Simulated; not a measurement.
# Charge state 0 of H_F in KF (Fm-3m)

One charge state (0) of a hydrogen on a lattice site in KF (Fm-3m), run in a cell of 54 host atoms with 1 F taken out and 1 H put in.

Calculated with an electronic-structure code; plane-wave PAW DFT, PBEsol and HSE06; relaxation and single points of a defect supercell.

## (1) Set-up

The cell holds 54 atoms: 27 K, 26 F and 1 H. Its edges and angles: a = 11.262 Å, b = 11.262 Å, c = 11.262 Å, α = 60.0°, β = 60.0°, γ = 60.0°. It derives from KF (space group Fm-3m). Nearest the centre at fractional (0.500, 0.500, 0.500): H28 at 0.00 Å, K29 at 2.65 Å, K35 at 2.65 Å, K51 at 2.65 Å, K47 at 2.65 Å, K45 at 2.65 Å, K33 at 2.65 Å, F12 at 3.75 Å.

As a file:

```xyz
54
Lattice="0.0000 7.9632 7.9632 7.9632 0.0000 7.9632 7.9632 7.9632 0.0000" Properties=species:S:1:pos:R:3 pbc="T T T"
K     0.0000    0.0000    0.0000
F     2.6544    2.6544    2.6544
K     2.6544    2.6544    0.0000
F     5.3088    5.3088    2.6544
K     5.3088    5.3088    0.0000
F     7.9632    7.9632    2.6544
K     2.6544    0.0000    2.6544
F     5.3088    2.6544    5.3088
K     5.3088    2.6544    2.6544
F     7.9632    5.3088    5.3088
K     7.9632    5.3088    2.6544
F    10.6177    7.9632    5.3088
K     5.3088    0.0000    5.3088
F     7.9632    2.6544    7.9632
K     7.9632    2.6544    5.3088
F    10.6177    5.3088    7.9632
K    10.6177    5.3088    5.3088
F    13.2721    7.9632    7.9632
K     0.0000    2.6544    2.6544
F     2.6544    5.3088    5.3088
K     2.6544    5.3088    2.6544
F     5.3088    7.9632    5.3088
K     5.3088    7.9632    2.6544
F     7.9632   10.6177    5.3088
K     2.6544    2.6544    5.3088
F     5.3088    5.3088    7.9632
K     5.3088    5.3088    5.3088
H     7.9632    7.9632    7.9632
K     7.9632    7.9632    5.3088
F    10.6177   10.6177    7.9632
K     5.3088    2.6544    7.9632
F     7.9632    5.3088   10.6177
K     7.9632    5.3088    7.9632
F    10.6177    7.9632   10.6177
K    10.6177    7.9632    7.9632
F    13.2721   10.6177   10.6177
K     0.0000    5.3088    5.3088
F     2.6544    7.9632    7.9632
K     2.6544    7.9632    5.3088
F     5.3088   10.6177    7.9632
K     5.3088   10.6177    5.3088
F     7.9632   13.2721    7.9632
K     2.6544    5.3088    7.9632
F     5.3088    7.9632   10.6177
K     5.3088    7.9632    7.9632
F     7.9632   10.6177   10.6177
K     7.9632   10.6177    7.9632
F    10.6177   13.2721   10.6177
K     5.3088    5.3088   10.6177
F     7.9632    7.9632   13.2721
K     7.9632    7.9632   10.6177
F    10.6177   10.6177   13.2721
K    10.6177   10.6177   10.6177
F    13.2721   13.2721   13.2721
```

The host's dielectric constants go in as inputs: 2.02 for the electrons alone, 6.21 with the ions, from a response run on this crystal (DFPT, PBEsol) at that run's own cell.

The cell's shortest repeat is 11.3 Å.

## (2) Geometry, PBEsol

Each atom starts 0.05 Å or so off its site in a random direction: a symmetric start keeps its symmetry, and would miss off-centre moves and Jahn–Teller distortions. Forces are taken at one point at (¼, ¼, ¼).

q0.relax/input.yaml

```yaml
crystal:
  lattice:
    - [0.0, 2.6544134, 2.6544134]
    - [2.6544134, 0.0, 2.6544134]
    - [2.6544134, 2.6544134, 0.0]
  atoms:
    - { symbol: K, position: [0.0, 0.0, 0.0] }
    - { symbol: F, position: [0.5, 0.5, 0.5] }
  supercell: [3, 3, 3]
  defects: [{ substitution: { at: 27, symbol: H } }]
basis:
  ecutwfc: 420
  xc_grid: 2
hamiltonian:
  xc: pbesol
  pseudopotentials: { kind: paw, paw: { folder: soft_1 }, xc_functional: pbe }
kpoints:
  mp_grid: { grid: [1, 1, 1], shift: [0.25, 0.25, 0.25] }
scf:
  occupations: { method: fixed }
  max_iter: 80
output:
  forces: true
  charged_corrections:
    epsilon: 2.02
    static_epsilon: 6.21
    defect_position: [0.5, 0.5, 0.5]
relax:
  f_tol: 0.02
  max_steps: 60
  random_displacement: { amplitude: 0.05, seed: 1191 }
checkpoint:
  write: "../q0.relax.run"
  compress: false
  write_wavefunctions: true
  write_every: 100000
```

Command:

```sh
> dft run input.yaml --threads 8 --pin off --max-ram 18841MiB --backend cpu --events-out ev --progress --plain --runs-dir out
```

Numbers of over 12 decimals in the logs are rounded to 6 here.

What it wrote:

```text
[... repeated set-up lines and file paths are left out, and long positions are rounded to six places ...]
Engine: dft, aarch64-unknown-linux-gnu
Pseudopotentials: kind: paw
Pseudopotential: K, paw, valence charge 9, recommended cutoff 420 eV (normal), soft_1/K.paw
Pseudopotential: F, paw, valence charge 7, recommended cutoff 420 eV (normal), soft_1/F.paw
Pseudopotential: H, paw, valence charge 1, recommended cutoff 420 eV (normal), soft_1/H.paw
Functional definition: PBEsol
  exchange = pbesol_x
  correlation = pbesol_c
Crystal: 54 atoms, lattice volume = 1009.949 Å³
Basis set: ecut = 420 eV, 19795 PW (Γ), exchange–correlation on 160×160×160 points (8 copies of the dense FFT grid, shifted against one another)
Bands: 267, of which v1, the nominal top of the filled ones, is band 213 counted from 1 (212 counted from 0)
Symmetry: 1 space group operations
k-points: 1
Non-local potential: K, projectors of the file, l = 0: 3, l = 1: 2, l = 2: 2
Non-local potential: F, projectors of the file, l = 0: 2, l = 1: 2, l = 2: 1
Non-local potential: H, projectors of the file, l = 0: 2, l = 1: 1
PAW form: soft (Blöchl's): semilocal exchange-correlation on the pseudo side does not see the compensation charge
PAW frozen core: K, regenerated for the run's functional, and the local potential with it (the file was generated under x = pbe(κ = 0.804, μ = 0.219515), c = pbe(β = 0.066725))
PAW frozen core: F, regenerated for the run's functional, and the local potential with it (the file was generated under x = pbe(κ = 0.804, μ = 0.219515), c = pbe(β = 0.066725))
PAW one-centre angular grid: K, 110 points (default); XC on 64 Gauss nodes
PAW one-centre angular grid: F, 110 points (default); XC on 64 Gauss nodes
PAW one-centre angular grid: H, 110 points (default); XC on 64 Gauss nodes
Initial density: superposition of atomic densities (chi_scale 0.1, normalization cell, long waves kept (reshape's long-wave potential 0.45 eV rms))
Initial wavefunctions: pseudopotential atomic-orbital guess
Functional: x = pbesol(κ = 0.804, μ = 0.123457), c = pbesol(β = 0.046)
SCF iter   1: F=—  HF=-61927.032979 eV  |F-HF|=—  |Δ(HF+E_count)|=         —  Δρ=2.21e-1  dr2=4.44e2  ethr=3.10e-3  ⟨swp⟩=5.0  Hψ=768  notcnv=0  defer=51
preconditioner: auto → Resta (q_TF=auto, 2.363 Å⁻¹)  ε∞=3.3  [insulator: Δε(μ)=1.460 eV  Ē_g=15.009 eV  n_scr=228 (ndim 8)  ℏωp=22.5 eV  f_vac=0.000  ε∞_Penn≈3.3]
SCF iter   2: F=—  HF=-61846.896330 eV  |F-HF|=—  |Δ(HF+E_count)|=    8.01e1  Δρ=1.14e-1  dr2=7.13e1  ethr=3.10e-3  ⟨swp⟩=4.0  Hψ=587  notcnv=0  defer=50
SCF iter   3: F=—  HF=-61829.393223 eV  |F-HF|=—  |Δ(HF+E_count)|=    1.75e1  Δρ=2.67e-2  dr2=6.50e0  ethr=3.10e-3  ⟨swp⟩=2.0  Hψ=474  notcnv=0  defer=50
SCF iter   4: F=—  HF=-61828.742863 eV  |F-HF|=—  |Δ(HF+E_count)|=   6.50e-1  Δρ=9.57e-3  dr2=9.61e-1  ethr=1.53e-3  ⟨swp⟩=2.0  Hψ=474  notcnv=0  defer=50
SCF iter   5: F=—  HF=-61828.704484 eV  |F-HF|=—  |Δ(HF+E_count)|=   3.84e-2  Δρ=1.65e-3  dr2=2.68e-2  ethr=2.26e-4  ⟨swp⟩=4.0  Hψ=369  notcnv=0  defer=52
SCF iter   6: F=—  HF=-61828.724501 eV  |F-HF|=—  |Δ(HF+E_count)|=   2.00e-2  Δρ=1.29e-3  dr2=1.07e-2  ethr=6.29e-6  ⟨swp⟩=4.0  Hψ=475  notcnv=0  defer=52
SCF iter   7: F=—  HF=-61828.723705 eV  |F-HF|=—  |Δ(HF+E_count)|=   7.96e-4  Δρ=4.97e-4  dr2=1.82e-3  ethr=2.51e-6  ⟨swp⟩=2.0  Hψ=404  notcnv=0  defer=52
SCF iter   8: F=—  HF=-61828.725368 eV  |F-HF|=—  |Δ(HF+E_count)|=   1.66e-3  Δρ=1.28e-4  dr2=1.73e-4  ethr=4.28e-7  ⟨swp⟩=2.0  Hψ=403  notcnv=0  defer=52
SCF iter   9: F=—  HF=-61828.725419 eV  |F-HF|=—  |Δ(HF+E_count)|=   5.15e-5  Δρ=3.04e-5  dr2=1.08e-5  ethr=4.06e-8  ⟨swp⟩=2.0  Hψ=401  notcnv=0  defer=52
SCF iter  10: F=-61828.725419 eV  HF=-61828.725421 eV  |F-HF|=1.50e-6  |Δ(HF+E_count)|=   1.61e-6  Δρ=1.79e-5  dr2=1.94e-6  ethr=2.35e-9  ⟨swp⟩=3.0  Hψ=669  notcnv=0
SCF 1 converged in 10 iterations: F = -61828.725419 eV  dr2 = 1.94e-6
  greatest PAW one-centre occupation: 0.987 electrons in one spin orbital (limit 2), on the K atom at site 28 (counted from 0), in its partial waves of l = 0
relax step   1: F+E_penalty+E_count = -61828.72541943 eV  Δ(F+E_penalty+E_count) = +0.000e0 eV  max|allowed force component| = 2.589e-1 eV/Å  Δτ_max = 0.0000 Å  (10 SCF iters, dr2 threshold 1.00e-5 eV, accepted)
[... the SCF cycles and remarks between the steps are left out from here to the last step ...]
relax step   2: F+E_penalty+E_count = -61828.74305026 eV  Δ(F+E_penalty+E_count) = -1.763e-2 eV  max|allowed force component| = 3.471e-1 eV/Å  Δτ_max = 0.1923 Å  (8 SCF iters, dr2 threshold 4.19e-6 eV, accepted)
relax step   3: F+E_penalty+E_count = -61828.92519096 eV  Δ(F+E_penalty+E_count) = -1.821e-1 eV  max|allowed force component| = 1.397e-2 eV/Å  Δτ_max = 0.1117 Å  (6 SCF iters, dr2 threshold 7.53e-6 eV, accepted)
iter 1 solved again at ethr=9.66e-10 eV; its pass at ethr=3.10e-3 eV (dr2=4.11e-6 eV) is discarded
SCF iter   1: F=—  HF=-61828.925174 eV  |F-HF|=—  |Δ(HF+E_count)|=         —  Δρ=2.34e-5  dr2=4.11e-6  ethr=9.66e-10  ⟨swp⟩=1.0  Hψ=710  notcnv=0  defer=52
SCF iter   2: F=—  HF=-61828.925189 eV  |F-HF|=—  |Δ(HF+E_count)|=   1.51e-5  Δρ=1.24e-5  dr2=1.57e-6  ethr=9.66e-10  ⟨swp⟩=2.0  Hψ=296  notcnv=0  defer=52
SCF iter   3: F=—  HF=-61828.925192 eV  |F-HF|=—  |Δ(HF+E_count)|=   2.80e-6  Δρ=9.94e-6  dr2=7.34e-7  ethr=3.70e-10  ⟨swp⟩=2.0  Hψ=377  notcnv=0  defer=52
SCF iter   4: F=-61828.925192 eV  HF=-61828.925192 eV  |F-HF|=1.61e-8  |Δ(HF+E_count)|=   3.11e-7  Δρ=1.53e-6  dr2=1.77e-8  ethr=2.35e-11  ⟨swp⟩=2.0  Hψ=887  notcnv=0
SCF 4 converged in 4 iterations: F = -61828.925192 eV  dr2 = 1.77e-8
relax step   4: F+E_penalty+E_count = -61828.92519218 eV  Δ(F+E_penalty+E_count) = -1.222e-6 eV  max|allowed force component| = 1.373e-2 eV/Å  Δτ_max = 0.0000 Å  (4 SCF iters, accepted)
NSCF: frozen V_eff on 1 k-points
the search or the solves at the SCF's close seem to have found levels that the self-consistency loop had missed (the run counts 2). By its estimate they hold under 1e-12 electrons; where the run keeps them, the occupations were computed again with them
SCF converged after 4 iterations
Free energy (F): -61828.925192 eV
Harris-Foulkes:  -61828.925192 eV  (|F-HF|=1.61e-8)
Internal energy: -61828.925192 eV  (E = F + TS)
E sigma→0 (E₀):  -61828.925192 eV
Fermi energy:    3.772010 eV
--- Per-component energies (eV) ---
  E_band       = -3318.986684
  E_kinetic    = 12051.064757
  E_local      = -29638.694820  (includes V_loc(G=0)·N_el)
  E_nonlocal   = 2637.474010
  E_hartree    = 10673.682630
  E_xc         = -5623.179370
  E_vxc        = -7030.067612  (∫ρ·V_xc dr)
  E_paw        = -25718.743529  (= ΣΔE_a)
  E_vpaw       = -2686.146060  (= ΣTr[D̂ρ^β])
  E_aug_tail   = 0.017113  (compensation charges beyond the density's cutoff)
  E_ewald      = -26214.562395
  E_core_change = 4.016412  (= ΣΔE_core)
  E_smearing   = -0.000000  (= −TS)
  E_closure    = 0.000000  (closes the sum)
  Σ components = -61828.925192   (vs F -61828.925192, Δ=0.00e0)
--- Forces (eV/Å), atoms counted from 1 ---
  atom   1  K      0.00613803     0.00404199     0.00562597
  atom   2  F     -0.00129257    -0.00061958    -0.00636350
  [... 9 atoms left out ...]
  atom  12  F      0.00081451    -0.00360420    -0.00110031
  [... 15 atoms left out ...]
  atom  28  H      0.00918780    -0.00271639    -0.00189679
  atom  29  K     -0.00161996    -0.00426777     0.00674693
  atom  30  F      0.00343999     0.00646700     0.00456565
  [... 1 atom left out ...]
  atom  32  F      0.00026611    -0.00016252    -0.00325835
  atom  33  K     -0.00740844    -0.00535203    -0.00426736
  [... 1 atom left out ...]
  atom  35  K     -0.00962596     0.00264742     0.00535071
  [... 9 atoms left out ...]
  atom  45  K     -0.00671922     0.00415783     0.00011352
  [... 1 atom left out ...]
  atom  47  K      0.00005121    -0.00095694     0.00576011
  [... 3 atoms left out ...]
  atom  51  K      0.00787926    -0.00647470     0.00043634
  [... 3 atoms left out ...]
  max |Σ_I F_I| component: 3.16e-5 eV/Å
--- Band table (eV) ---
  k-point 0: bands = ["-24.4684", "-24.4233", "-24.4042", "-24.4028", [... 259 left out ...] "11.9350", "11.9361", "11.9757", "12.0029"]
--- Relaxed structure (4 steps of the walk, 4 accepted, 0 SCFs on fresh bases) ---
  F+E_penalty+E_count = -61828.92519218 eV   max|allowed force component| = 1.373e-2 eV/Å
  atoms:
    - { symbol: K, position: [0.000307, -0.000404, 1.3799415189472823e-5] }
    - { symbol: F, position: [0.167047, 0.166934, 0.166114] }
    [... 9 atoms left out ...]
    - { symbol: F, position: [0.166312, 0.500050, 0.833680] }
    [... 15 atoms left out ...]
    - { symbol: H, position: [0.500846, 0.499441, 0.499596] }
    - { symbol: K, position: [0.330691, 0.330453, 0.669398] }
    - { symbol: F, position: [0.500113, 0.499996, 0.833357] }
    [... 1 atom left out ...]
    - { symbol: F, position: [0.500635, 0.833812, 0.165701] }
    - { symbol: K, position: [0.331247, 0.669247, 0.330672] }
    [... 1 atom left out ...]
    - { symbol: K, position: [0.330697, 0.669501, 0.669165] }
    [... 9 atoms left out ...]
    - { symbol: K, position: [0.669416, 0.330867, 0.330414] }
    [... 1 atom left out ...]
    - { symbol: K, position: [0.669588, 0.330361, 0.669360] }
    [... 3 atoms left out ...]
    - { symbol: K, position: [0.669923, 0.668966, 0.330543] }
    [... 3 atoms left out ...]
```

Wall time 20 s (8 threads of Arm Neoverse V2, shared host); peak memory 1.8 GiB; 2.5 min of CPU time.

Relaxation path:

| step | energy less that of the first step (eV) | largest force component (eV/Å) |
| --- | --- | --- |
| 1 | 0.0000 | 0.2589 |
| 2 | -0.0176 | 0.3471 |
| 3 | -0.1998 | 0.0140 |
| 4 | -0.1998 | 0.0137 |

The atoms that moved most (Å, from the sites as typed, ahead of the random displacement, the mean shift of all atoms taken out):

| atom | dx | dy | dz | length |
| --- | --- | --- | --- | --- |
| K29 | 0.001 | 0.000 | -0.046 | 0.046 |
| K35 | 0.045 | -0.002 | -0.001 | 0.045 |
| K47 | 0.000 | 0.044 | -0.003 | 0.044 |
| K51 | -0.002 | 0.003 | 0.042 | 0.042 |
| K45 | -0.041 | -0.002 | 0.000 | 0.041 |
| K33 | 0.002 | -0.038 | 0.002 | 0.038 |
| F42 | -0.001 | 0.016 | 0.000 | 0.016 |
| F6 | 0.002 | 0.001 | -0.014 | 0.015 |

The largest force component ends at 0.0137 eV/Å, within the tolerance of 0.02 eV/Å. The energy fell by 0.20 eV, counted from the randomly displaced start.

Neighbours of H28 at the end:

| atom | distance (Å) |
| --- | --- |
| K45 | 2.690 |
| K47 | 2.696 |
| K33 | 2.696 |
| K51 | 2.696 |
| K29 | 2.701 |
| K35 | 2.705 |
| F40 | 3.754 |
| F22 | 3.755 |
| F46 | 3.756 |
| F24 | 3.757 |
| F30 | 3.758 |
| F44 | 3.761 |
| F32 | 3.763 |
| F10 | 3.763 |
| F26 | 3.763 |
| F12 | 3.765 |

[end of part 1 of 2]

[Logs are printed without paths, hosts, clocks, repeated set-up lines and the standing remarks that a program may print on its own settings, such as how far it seeks lower states.]

[Hosts, paths, dates, database ids (printed as entryN), source tags and the programs' standing remarks are cut or masked in the printed files.]

[A defect's name tells the site on which it was built; relaxed atoms can leave that site.]

[For some hosts the program warned that the k-mesh of the response run may be too coarse for force constants and the static dielectric constant; such warnings are not shown here.]
